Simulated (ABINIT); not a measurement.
## A GW chain in ABINIT: KMgF3 (Pm-3m)

Wanted: ground state, empty states, screening and self-energy for KMgF3 (Pm-3m).

Method: PBE and many-body steps on it, plane waves, in ABINIT 10.8.3.

Most raw output is cut from this account.

### Step 1. The starting structure

Symmetry: Pm-3m, No. 221, cubic system. The conventional cell has a = 3.986 Å, b = 3.986 Å, c = 3.986 Å, α = 90.00°, β = 90.00°, γ = 90.00°. Nearest to K lie 12 F at 2.82 Å. Nearest to Mg lie 6 F at 1.99 Å. Nearest to F lie 2 Mg at 1.99 Å and 4 K at 2.82 Å. Farther neighbours and most contacts between anions are not listed.

The cell and positions come from the Crystallography Open Database and are kept as given unless a step says otherwise.

### Step 2. Ground state

This step: ABINIT 10.8.3; DFT, PBE, plane waves, norm-conserving pseudopotentials.

The ground-state density comes first.

Input file run.abi:

```
acell 3*1.0 Angstrom
rprim 
  3.985900000000 0.000000000000 0.000000000000
  0.000000000000 3.985900000000 0.000000000000
  0.000000000000 0.000000000000 3.985900000000
ntypat 3
znucl 19 12 9
natom 5
typat 1 2 3 3 3
xred 
  0.500000000000 0.500000000000 0.500000000000
  0.000000000000 0.000000000000 0.000000000000
  0.500000000000 0.000000000000 0.000000000000
  0.000000000000 0.500000000000 0.000000000000
  0.000000000000 0.000000000000 0.500000000000
pp_dirpath "pseudos"
pseudos "K.upf, Mg.upf, F.upf"
ecut 38
ngkpt 6 6 6
nshiftk 1
shiftk 0 0 0
kptopt 1
chksymbreak 0
nband 26
occopt 1
tolvrs 1e-10
nstep 60
prtwf 0
optforces 0
optstress 0
indata_prefix "in"
outdata_prefix "out"
tmpdata_prefix "tmp"
```

On the command line:

```bash
$ OMP_NUM_THREADS=1 mpirun -n 4 abinit run.abi > log
```

Elapsed: 32 s, on 4 MPI ranks of Arm Neoverse V1, shared host; peak memory 0.37 GiB; 2.1 min of CPU time.

Numbers from this step:

- total energy: -4456.1881 eV
- gap: 7.354 eV
- k of the valence top: 0.5, 0.5, 0.5
- k of the conduction bottom: 0, 0, 0
- least direct gap: 7.679 eV

The gap is indirect, with the least direct gap 0.33 eV higher.

### Step 3. Bands along the symmetry lines

Levels along a band path, at the cheap level, show where the edges lie and whether the meshes to come will hold them.

Input file run.abi:

```
acell 3*1.0 Angstrom
rprim 
  3.985900000000 0.000000000000 0.000000000000
  0.000000000000 3.985900000000 0.000000000000
  0.000000000000 0.000000000000 3.985900000000
ntypat 3
znucl 19 12 9
natom 5
typat 1 2 3 3 3
xred 
  0.500000000000 0.500000000000 0.500000000000
  0.000000000000 0.000000000000 0.000000000000
  0.500000000000 0.000000000000 0.000000000000
  0.000000000000 0.500000000000 0.000000000000
  0.000000000000 0.000000000000 0.500000000000
pp_dirpath "pseudos"
pseudos "K.upf, Mg.upf, F.upf"
ecut 38
iscf -2
irdden 1
kptopt 0
nkpt 50
kpt 
  0.00000000 0.00000000 0.00000000
  0.00000000 0.06250000 0.00000000
  0.00000000 0.12500000 0.00000000
  0.00000000 0.18750000 0.00000000
  0.00000000 0.25000000 0.00000000
  0.00000000 0.31250000 0.00000000
  0.00000000 0.37500000 0.00000000
  0.00000000 0.43750000 0.00000000
  0.00000000 0.50000000 0.00000000
  0.06250000 0.50000000 0.00000000
  0.12500000 0.50000000 0.00000000
  0.18750000 0.50000000 0.00000000
  0.25000000 0.50000000 0.00000000
  0.31250000 0.50000000 0.00000000
  0.37500000 0.50000000 0.00000000
  0.43750000 0.50000000 0.00000000
  0.50000000 0.50000000 0.00000000
  0.43750000 0.43750000 0.00000000
  0.37500000 0.37500000 0.00000000
  0.31250000 0.31250000 0.00000000
  0.25000000 0.25000000 0.00000000
  0.18750000 0.18750000 0.00000000
  0.12500000 0.12500000 0.00000000
  0.06250000 0.06250000 0.00000000
  0.00000000 0.00000000 0.00000000
  0.06250000 0.06250000 0.06250000
  0.12500000 0.12500000 0.12500000
  0.18750000 0.18750000 0.18750000
  0.25000000 0.25000000 0.25000000
  0.31250000 0.31250000 0.31250000
  0.37500000 0.37500000 0.37500000
  0.43750000 0.43750000 0.43750000
  0.50000000 0.50000000 0.50000000
  0.43750000 0.50000000 0.43750000
  0.37500000 0.50000000 0.37500000
  0.31250000 0.50000000 0.31250000
  0.25000000 0.50000000 0.25000000
  0.18750000 0.50000000 0.18750000
  0.12500000 0.50000000 0.12500000
  0.06250000 0.50000000 0.06250000
  0.00000000 0.50000000 0.00000000
  0.50000000 0.50000000 0.50000000
  0.50000000 0.50000000 0.43750000
  0.50000000 0.50000000 0.37500000
  0.50000000 0.50000000 0.31250000
  0.50000000 0.50000000 0.25000000
  0.50000000 0.50000000 0.18750000
  0.50000000 0.50000000 0.12500000
  0.50000000 0.50000000 0.06250000
  0.50000000 0.50000000 0.00000000
istwfk *1
nband 27
nbdbuf 2
tolwfr 1e-08
nstep 40
prtwf 0
prtvol 0
indata_prefix "in"
outdata_prefix "out"
tmpdata_prefix "tmp"
```

Wall time 38 s (4 MPI ranks); peak memory 0.36 GiB; 2.5 min of CPU time.

This step gave:

* gap: 7.354 eV
* k of the valence top: 0.5, 0.5, 0.5
* k of the conduction bottom: 0, 0, 0
* least direct gap: 7.679 eV

The gap is 7.354 eV, as in the run before at this level.

Electronic bands along the path, in eV, zero at the top of the highest filled band:

```tsv
point	band 17	band 18	band 19	band 20	band 21	band 22	band 23	band 24
Γ	-0.62	-0.33	-0.33	-0.33	7.35	10.12	10.12	12.25
halfway	-0.73	-0.73	-0.43	-0.43	8.36	10.61	10.67	12.50
X	-0.85	-0.85	-0.53	-0.53	10.15	10.49	11.14	12.79
halfway	-0.94	-0.74	-0.65	-0.27	10.76	10.83	11.69	12.62
M	-1.03	-0.89	-0.89	-0.02	10.94	11.71	12.66	12.66
halfway	-0.83	-0.60	-0.58	-0.31	9.16	10.99	11.28	12.45
Γ	-0.62	-0.33	-0.33	-0.33	7.35	10.12	10.12	12.25
halfway	-1.20	-0.35	-0.35	-0.32	9.69	11.41	11.41	12.41
R	-1.12	0.00	0.00	0.00	10.48	10.48	10.48	13.99
halfway	-1.09	-0.38	-0.37	-0.22	10.73	11.03	11.65	12.19
X	-0.85	-0.85	-0.53	-0.53	10.15	10.49	11.14	12.79
jump to R	-1.12	0.00	0.00	0.00	10.48	10.48	10.48	13.99
halfway	-1.12	-0.31	-0.31	-0.01	10.71	11.15	11.15	12.43
M	-1.03	-0.89	-0.89	-0.02	10.94	11.71	12.66	12.66
```

### Step 4. Empty states on the mesh, 2×2×2 mesh, 50 bands

The sums over transitions need many empty states on a uniform mesh; this step solves for them.

Input file run.abi:

```
acell 3*1.0 Angstrom
rprim 
  3.985900000000 0.000000000000 0.000000000000
  0.000000000000 3.985900000000 0.000000000000
  0.000000000000 0.000000000000 3.985900000000
ntypat 3
znucl 19 12 9
natom 5
typat 1 2 3 3 3
xred 
  0.500000000000 0.500000000000 0.500000000000
  0.000000000000 0.000000000000 0.000000000000
  0.500000000000 0.000000000000 0.000000000000
  0.000000000000 0.500000000000 0.000000000000
  0.000000000000 0.000000000000 0.500000000000
pp_dirpath "pseudos"
pseudos "K.upf, Mg.upf, F.upf"
ecut 38
ngkpt 2 2 2
nshiftk 1
shiftk 0 0 0
kptopt 1
chksymbreak 0
iscf -2
irdden 1
istwfk *1
nband 50
nbdbuf 4
tolwfr 1e-09
nstep 60
prtvol 0
indata_prefix "in"
outdata_prefix "out"
tmpdata_prefix "tmp"
```

Elapsed: 9.3 s, on 4 MPI ranks; peak memory 0.28 GiB; 37 s of CPU time.

This step gave:

- gap: 7.354 eV
- k of the valence top: 0.5, 0.5, 0.5
- k of the conduction bottom: 0, 0, 0
- least direct gap: 7.679 eV
- k points computed: 4
- lowest point of the top converged band, above the valence top: 29.68 eV

On this mesh the gap is 7.354 eV.

### Step 5. Screening, 2×2×2 mesh, 46 bands, screening to 87.1 eV

The RPA dielectric matrix is built and inverted for each q.

This step: RPA screening on PBE, plane waves, norm-conserving pseudopotentials.

run.abi, as its differences from that of step 4:

```diff
@@ -23,10 +23,11 @@
 chksymbreak 0
-iscf -2
-irdden 1
 istwfk *1
-nband 50
-nbdbuf 4
-tolwfr 1e-09
-nstep 60
-prtvol 0
+occopt 1
+irdwfk 1
+optdriver 3
+nband 46
+ecuteps 3.2
+inclvkb 2
+awtr 1
+symchi 1
 indata_prefix "in"
```

Wall time 5.3 s (4 MPI ranks); peak memory 0.46 GiB; 21 s of CPU time.

Numbers from this step:

```yaml
eps_infinity_with_local_fields_on_this_mesh_along_the_program_s_q_direction: 1.983
the_same_without_local_fields: 2.099
plasma_frequency: 29.51 eV
plane_waves_in_the_screening_matrix: 123
```

Local fields lower ε∞ by 6 %. On a Γ-centred mesh this coarse the value itself is usually too large, while a short band sum pulls it down.

### Step 6. Self-energy, 2×2×2 mesh, 46 bands, screening to 87.1 eV

The self-energy is evaluated for the states that the input lists, and the levels follow from it, in one-shot runs by the linearised quasiparticle equation.

This step: G0W0 on PBE, plane waves, norm-conserving pseudopotentials.

run.abi, as its differences from that of step 5:

```diff
@@ -26,8 +26,17 @@
 irdwfk 1
-optdriver 3
+optdriver 4
 nband 46
+gwcalctyp 0
+ecutsigx 38
+symsigma 1
+nkptgw 2
+kptgw 
+  0.5000000000 0.5000000000 0.5000000000
+  0.0000000000 0.0000000000 0.0000000000
+bdgw 
+  18 23
+  18 23
 ecuteps 3.2
-inclvkb 2
-awtr 1
-symchi 1
+irdscr 1
+ppmodel 1
 indata_prefix "in"
```

Elapsed: 4.1 s, on 4 MPI ranks; peak memory 0.59 GiB.

This step gave:

```
G0W0 gap on the points computed              : 11.44 eV
starting gap on the mesh                     : 7.354 eV
k of the valence top                         : 0.5, 0.5, 0.5
k of the conduction bottom                   : 0, 0, 0
Z at the valence top                         : 0.829
Z at the conduction bottom                   : 0.901
least direct G0W0 gap on the computed points : 11.78 eV
```

The gap on the mesh goes from 7.35 eV to 11.44 eV, a correction of +4.08 eV.

Limits: finite bands, cutoff and mesh; coarse k mesh. v1 is the top filled band, c1 the lowest empty one. Levels before and after the correction, in eV, zero at the valence-band top of each column:

```tsv
	conduction bottom	valence top
Kohn-Sham	7.35	0.00
G0W0	11.44	0.00
```

```tsv
	level	energy (eV)
Kohn-Sham	(0.5 0.5 0.5) v3-v1	0.000
Kohn-Sham	(0.5 0.5 0.5) c1-c3	10.483
Kohn-Sham	Γ v3-v1	-0.326
Kohn-Sham	Γ c1	7.354
Kohn-Sham	Γ c2-c3	10.117
G0W0	(0.5 0.5 0.5) v3-v1	0.000
G0W0	(0.5 0.5 0.5) c1-c3	15.548
G0W0	Γ v3-v1	-0.348
G0W0	Γ c1	11.435
G0W0	Γ c2-c3	15.029
```

### Step 7. Where the time went

Times are wall times on 4 MPI ranks of Arm Neoverse V1, shared host, good to a factor of about two.

```tsv
step	time	share	memory (GiB)
ground state	32 s	36 %	0.37
bands along the symmetry lines	38 s	43 %	0.36
empty states on the mesh	9.3 s	11 %	0.28
screening	5.3 s	6 %	0.46
self-energy	4.1 s	5 %	0.59
```

### Step 8. Summary of results

```json
{
  "PBE gap": "7.35 eV, indirect",
  "G0W0 gap on the mesh": "11.44 eV",
  "GW settings": "2×2×2 mesh, 46 bands, screening to 87.1 eV, Godby-Needs plasmon pole",
  "known limits": "not at the basis limit; coarse k mesh"
}
```

What this shows: G0W0 moves the gap on the mesh from 7.35 eV to 11.44 eV (+4.08 eV), with Z of 0.83 and 0.90 at the edges. Local fields lower the RPA ε∞ on this mesh from 2.10 to 1.98; a Γ-centred mesh this coarse tends to raise both, most where the direct gap is narrow, while a short band sum lowers them. Only 2 of the mesh's irreducible points were corrected, so a valley elsewhere could overtake. Bands and cutoff are finite, so the gap is not at the basis limit. The miss can reach some tenths of an eV and take either sign; the mesh is an error of its own. In the G0W0 run levels were corrected at 2 k points alone, so a gap called «on the mesh» is the least over those, and an edge elsewhere would be missed. The 2×2×2 mesh is coarse for this cell, which bears on the long-range parts of exchange and screening. This is the ideal cubic cell; many perovskites, halides above all, are cubic only on average, and local tilts or off-centring can widen the gap.

[Paths, hosts, dates, memory and timing lines, banners, echoed tables and standing remarks are left out of the program output.]

[Logs are printed without paths, hosts, clocks, repeated set-up lines and the standing remarks that a program may print on its own settings, such as how far it seeks lower states.]

[Runs of the session that timed out or met a known fault of the program may be left out.]

[Hosts, paths, dates, database ids (printed as entryN), source tags and the programs' standing remarks are cut or masked in the printed files.]

[G0W0 gaps are taken among the corrected bands and points alone; a level outside them can change the order at an edge.]

[Where the unnamed code stands beside ABINIT at settings called matched, ABINIT's density can come from a denser mesh and the files from another edition; pairs whose starting gaps differed by over 0.03 eV were left out, so agreement reads better than it is.]
